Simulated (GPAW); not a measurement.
Records of electronic-structure calculations.

```xyz
3
Lattice="4.330 0.000 0.000 -2.165 3.750 0.000 0.000 0.000 6.560" Properties=species:S:1:pos:R:3 pbc="T T T" subject="How the form of the self-energy moves the gap of SnBr2 (P-3m1)" method="DFT, LDA, plane waves, PAW (and 3 further levels or steps)" program="GPAW 26.7.0" settings_of_one_run="cutoff 450 eV, GPAW PAW setups 1.2.1 data release, 3×3×2 k-mesh, nbands 368" cost="6 runs, 6.1 min in all on 4 MPI ranks of Arm Neoverse V1, shared host (the runs of this entry)" notes="The cell and positions are those that the Materials Project relaxed with its own functionals (PBE, PBE+U or r2SCAN), kept fixed. Limits: no spin-orbit coupling. Bands and cutoff are finite, so the gap is not at the basis limit. The miss can reach some tenths of an eV and take either sign; the mesh is an error of its own. The program warns of a poor linear fit in the extrapolation of some level, so the extrapolated values are rough. The 3×3×2 mesh is coarse for this cell, which bears on the long-range parts of exchange and screening." g0w0_godby_needs_plasmon_pole="2.799 eV" one_shot_hse06="2.704 eV" g0w0_extrapolated_in_the_cutoff="3.074 eV" one_shot_hartree_fock="7.926 eV" g0w0_full_frequency_hilbert_transform="2.813 eV" known_limits="not at the basis limit; no spin-orbit coupling; coarse k mesh"
Sn    0.000    0.000    3.280
Br    2.165    1.250    1.607
Br    0.000    2.500    4.953
```

[Paths, hosts, dates, memory and timing lines, banners, echoed tables and standing remarks are left out of the program output.]

[Logs are printed without paths, hosts, clocks, repeated set-up lines and the standing remarks that a program may print on its own settings, such as how far it seeks lower states.]

[Runs of the session that timed out or met a known fault of the program may be left out.]

[Hosts, paths, dates, database ids (printed as entryN), source tags and the programs' standing remarks are cut or masked in the printed files.]
